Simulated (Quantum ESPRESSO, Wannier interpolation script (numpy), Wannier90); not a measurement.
# Fe4N: cost and accuracy of the Hall conductivities, part 4 of 4

Cheaper and tighter settings are run for Fe4N. Which results move, and what do they cost?

Quantum ESPRESSO and Wannier90; PBE, plane waves, spinors with spin–orbit coupling; Wannier interpolation.

So far. Step 10 (The state with spin–orbit coupling, Quantum ESPRESSO): Against the run before, the free energy moves by -37 meV an atom.

**12. Interpolation on dense meshes**

Level of this step: Wannier interpolation of PBE plane-wave DFT on spinors with spin-orbit coupling, PseudoDojo norm-conserving fully relativistic potentials; rigid bands, intrinsic parts; majority spin along the axis (Wannier interpolation script (numpy)).

The same sums are made on Wannier90's model.

Contents of berry.in:

```
seed = w
model = wannier90
reduce_mesh = true
fermi_energy = 19.10692
temperature = 300
threads = 4
electrons = 37
moments = -0.000 0.000 1.873  0.000 0.000 1.873  -0.000 -0.000 1.873  -0.000 -0.000 2.674  -0.000 0.000 0.025
meshes = 20 20 20  40 40 40  55 55 55
outer_window = 0.49 70.78
frozen_window = 0.49 23.11
broadening = 0.2
plane = -0.5 -0.5 -0.0  1 0 0  0 1 0
plane_points = 61
node_window = 0.2
node_mesh = 10
```

Run with:

```
$ python berry.py berry.in
```

Log:

```text
Wannier interpolation of Berry-phase quantities

 bands 162, functions 80, k-points 125 (5 5 5), neighbours 6
 states in the outer window: 150 to 160; frozen: 49 to 51
 subspace: Omega_I = 42.6030 A^2 [...]; least singular value of the projections 2.39e-01; [...]; share on the trial orbitals 0.9861
 total spread 57.2374 A^2
   n      centre (A)                     spread (A^2)
   1   -0.1055    1.2715    2.1685     0.9236
   2   -0.1980    1.4660    2.3457     0.9354
   3   -0.0697    1.7583    1.1788     0.9010
   4   -0.1417    1.6675    1.2104     0.8952
   5    0.3202    1.8344    1.8432     1.3095
   6    0.5505    1.8088    1.8591     1.0421
[...]
sums are averaged over 16 operations of the point group (8 with time reversal)
 Fermi level of the model for 37 electrons at 300 K: 19.1138 eV (+7 meV from the typed one)
 model ready after 77 s

 anomalous Hall conductivity at the Fermi level (S/cm)
   mesh            T = 0: yz          zx          xy    |  T: yz          zx          xy       seconds   points summed
   20   20   20          0.0         0.0      -788.0  |         0.0         0.0     -1276.4      75.3      8000
   40   40   40          0.0         0.0      4350.0  |         0.0         0.0     -1114.7      72.9      9375
   55   55   55          0.0         0.0     -1105.9  |         0.0         0.0     -1373.8     102.0     15750
 mesh 20 20 20: spin Hall z:xy x:yz y:zx      97.1    -119.4    -105.0; orbital    2039.6    2080.8    2134.5; Nernst   0.000   0.000   0.506
 mesh 40 40 40: spin Hall z:xy x:yz y:zx     105.2    -100.4     -67.5; orbital    2044.3    2083.3    2156.1; Nernst   0.000   0.000   0.036
 mesh 55 55 55: spin Hall z:xy x:yz y:zx     105.9    -109.3     -96.4; orbital    2036.5    2077.6    2144.5; Nernst   0.000   0.000   2.060
 largest part removed by the averaging on the shifted mesh 20 20 20 (noise of model and mesh): ahc 3, shc 27, ohc 62

 at the Fermi level, T = 300 K: states below 37.000, density of states 7.562 /eV a cell
 anomalous Nernst conductivity yz zx xy (A/(m K)):     0.000     0.000     2.060
 plasma energies xx yy zz (eV):    4.260    4.260    4.275
 spin moment of the model (muB):    0.000    0.000    9.018
 orbital moment about the atoms (muB):   0.0000   0.0000   0.2853
 spin Hall conductivity ((hbar/e) S/cm); rows current, columns field
   x         0.0        0.0        0.0
             0.0        0.0     -109.3
             0.0       96.4        0.0
   y         0.0        0.0      109.3
             0.0        0.0        0.0
           -96.4        0.0        0.0
   z         0.0      105.9        0.0
          -105.9        0.0        0.0
             0.0        0.0        0.0
 orbital (atom-centred) Hall conductivity ((hbar/e) S/cm); rows current, columns field
   x         0.0        0.0        0.0
             0.0        0.0     2077.6
             0.0    -2144.5        0.0
   y         0.0        0.0    -2077.6
             0.0        0.0        0.0
          2144.5        0.0        0.0
   z         0.0     2036.5        0.0
         -2036.5        0.0        0.0
             0.0        0.0        0.0
[...]
curvature map on 61 x 61 points: largest |Omega| x y z (A^2)  7799396.2  9282412.2     5720.5

 touching points of neighbouring bands within 0.2 eV: 40 found (46 s; the search isn't exhaustive)
    k (fractional)              lower band  E-EF (eV)  Chern number
   0.0004   0.0010   0.0160       38       0.117 line or unresolved
   0.2243   0.2236   0.2169       36       0.032 line or unresolved
   0.1698  -0.1735   0.2087       36       0.027 line or unresolved
  -0.1690   0.1744   0.2085       36       0.027 line or unresolved
  -0.2505  -0.3251  -0.0002       37      -0.026 line or unresolved
  -0.3737  -0.1966   0.0003       38       0.036 line or unresolved
  -0.2081  -0.3620  -0.0001       38       0.019 line or unresolved
  -0.0213  -0.0207   0.2426       38       0.132 line or unresolved
  -0.1558  -0.1873   0.2083       36       0.024 line or unresolved
   0.0738  -0.0697  -0.2211       38       0.116 line or unresolved
   0.2988  -0.1072  -0.2444       37       0.022 line or unresolved
  -0.1064   0.2984  -0.2444       37       0.021 line or unresolved
  -0.0001  -0.1832  -0.2842       37      -0.161       -1
   0.0827  -0.0784   0.0832       38       0.173 line or unresolved
  -0.2531   0.4981   0.4774       38       0.021 line or unresolved
  -0.1837  -0.0002  -0.2838       37      -0.161       -1
   0.3882   0.2044  -0.3679       38       0.160 line or unresolved
   0.2059   0.3913  -0.3692       38       0.155 line or unresolved
  -0.4943   0.4932  -0.0860       37       0.127 line or unresolved
  -0.3097  -0.3102   0.0327       36      -0.063 line or unresolved
  -0.2140  -0.0006  -0.2326       37      -0.116 line or unresolved
  -0.0091  -0.0093  -0.0191       38       0.118 line or unresolved
  -0.0002  -0.2148  -0.2315       37      -0.115 line or unresolved
   0.2979  -0.1123   0.2403       37       0.024 line or unresolved
   0.3231  -0.4995  -0.2733       36      -0.198 line or unresolved
  -0.1082   0.2981   0.2429       37       0.022 line or unresolved
   0.0008   0.2761   0.3253       38       0.022 line or unresolved
   0.3639  -0.3641   0.1959       38       0.186 line or unresolved
   0.2753   0.0004   0.3253       38       0.022 line or unresolved
   0.1982  -0.3534   0.3708       38       0.184 line or unresolved
   0.1494   0.2862  -0.1970       37       0.026 line or unresolved
   0.1836   0.0000   0.2840       37      -0.161       +1
  -0.3645   0.3649   0.1965       38       0.185 line or unresolved
   0.3221  -0.2439  -0.0024       38      -0.022 line or unresolved
  -0.2851   0.1478   0.1954       37       0.024 line or unresolved
   0.4980   0.3590  -0.3582       38      -0.166 line or unresolved
  -0.3581   0.1979   0.3698       38       0.184 line or unresolved
   0.1499   0.2822   0.1132       37      -0.018 line or unresolved
   0.2865   0.1508   0.1098       37      -0.019 line or unresolved
   0.0027   0.0041  -0.2439       38       0.135 line or unresolved

 done after 420 s
```

Run time: 7 min. Hardware: 4 threads of Arm Neoverse V2, shared host; peak memory 2.4 GiB; 22 min of CPU time.

The model follows the run's bands within 1.5 eV of the Fermi energy to 4.5 meV r.m.s. and 35 meV at worst, inside the 50 and 400 meV that were set as limits.

On the meshes from coarse to fine the Hall conductivity along the spin axis at 300 K reads -1276, -1115 and -1374 S/cm. The last step changes it by about 19 %, so the sum is not converged.

On the meshes from coarse to fine the spin Hall component z:xy at 300 K reads 97, 105 and 106 (hbar/e) S/cm. The last step changes it by under 1 %, so at the Fermi energy the sum has settled for this model.

**13. The runs together**

| run | Hall conductivity along the spin axis (S/cm) | spin Hall conductivity ((hbar/e) S/cm) | miss along the path near the Fermi energy, r.m.s. (eV) |
| --- | --- | --- | --- |
| 925.2 eV, SCF 5×5×5, Wannier 3×3×3 | -1379 | 38 | 0.0235 |
| 1047.6 eV, SCF 6×6×6, Wannier 4×4×4 | -1083 | 12 | 0.0069 |
| 1224.5 eV, SCF 7×7×7, Wannier 5×5×5 | -1374 | 106 | 0.0045 |

The runs together. The anomalous Hall conductivity by shift of the Fermi energy, zero at the neutral filling:

```
shift of the Fermi energy (eV)  925.2 eV, SCF 5×5×5, Wannier 3×3×3 (S/cm)  1047.6 eV, SCF 6×6×6, Wannier 4×4×4 (S/cm)  1224.5 eV, SCF 7×7×7, Wannier 5×5×5 (S/cm)
                         -1.50                                       -626                                        -423                                        -491
                         -1.35                                       -781                                       -1058                                       -1053
                         -1.20                                       -119                                        -124                                        -129
                         -1.05                                       -132                                         -75                                         -43
                         -0.95                                       -477                                        -493                                        -138
                         -0.80                                       -749                                        -344                                        -695
                         -0.65                                       -622                                        -704                                        -838
                         -0.50                                       -224                                        -246                                        -200
                         -0.35                                       -258                                        -232                                          16
                         -0.20                                      -1156                                       -1032                                       -1102
                         -0.05                                      -1256                                       -1398                                       -1284
                          0.00                                      -1379                                       -1083                                       -1374
                          0.05                                      -1561                                        -801                                       -1521
                          0.20                                       -792                                        -787                                       -1153
                          0.35                                       -554                                        -701                                        -714
                          0.50                                       -731                                        -798                                        -829
                          0.65                                      -1428                                        -648                                       -1074
                          0.80                                       -757                                        -591                                        -616
                          0.95                                       -330                                        -604                                        -453
                          1.05                                       -136                                        -403                                        -109
                          1.20                                       -483                                        -297                                        -379
                          1.35                                       -789                                        -897                                        -754
                          1.50                                       55.6                                        -103                                        58.1
```

**14. Summary of results**

```yaml
hall_conductivity_along_the_spin_axis_925p2_ev_scf_5x5x5_wannier_3x3x3: -1379 S/cm
hall_conductivity_along_the_spin_axis_1047p6_ev_scf_6x6x6_wannier_4x4x4: -1083 S/cm, in doubt
hall_conductivity_along_the_spin_axis_1224p5_ev_scf_7x7x7_wannier_5x5x5: -1374 S/cm, in doubt
```

From the first to the last of the runs compared the Hall conductivity along the spin axis goes from -1379 to -1374 S/cm; the last two runs differ by about 291, less than the last mesh step of their own sums (308), so at the Fermi energy no effect of these settings is shown. In doubt for 925.2 eV, SCF 5×5×5, Wannier 3×3×3: the spin Hall value (not converged in the mesh; on the coarsest mesh the averaging over the point group removed a part that isn't small against it). In doubt for 1047.6 eV, SCF 6×6×6, Wannier 4×4×4: the Hall value (not converged in the mesh) and the spin Hall value (the coarsest mesh lies far off, so two meshes alone agree; on the coarsest mesh the averaging over the point group removed a part that isn't small against it). In doubt for 1224.5 eV, SCF 7×7×7, Wannier 5×5×5: the Hall value (not converged in the mesh). The spin Hall value goes 38? → 12? → 106 (? marks a value in doubt). The net moment goes 9.05 → 9.30 → 8.97 μB, and the miss along the path 24 → 6.9 → 4.5 meV. Only the intrinsic part is computed; wherever there are carriers, scattering adds side-jump and skew parts of either sign. The typed magnetic state was kept; it was not shown to be the lowest, and a real sample may order otherwise. The cell comes from a database of computed structures and need not be a phase that has been made.

[Logs and program files are shortened in this print: banners, set-up blocks, solver, clock and traceback lines can be left out without a mark of their own.]

[Logs are printed without paths, hosts, clocks, repeated set-up lines and the standing remarks that a program may print on its own settings, such as how far it seeks lower states.]

[Hosts, paths, dates, database ids (printed as entryN), source tags and the programs' standing remarks are cut or masked in the printed files.]

[Where a cell is said to come from a database of computed structures, the database is the Materials Project.]

[Lattice constants of own cells that a recipe calls measured were typed without a cited source.]

[This study's Quantum ESPRESSO runs used version 7.5.]
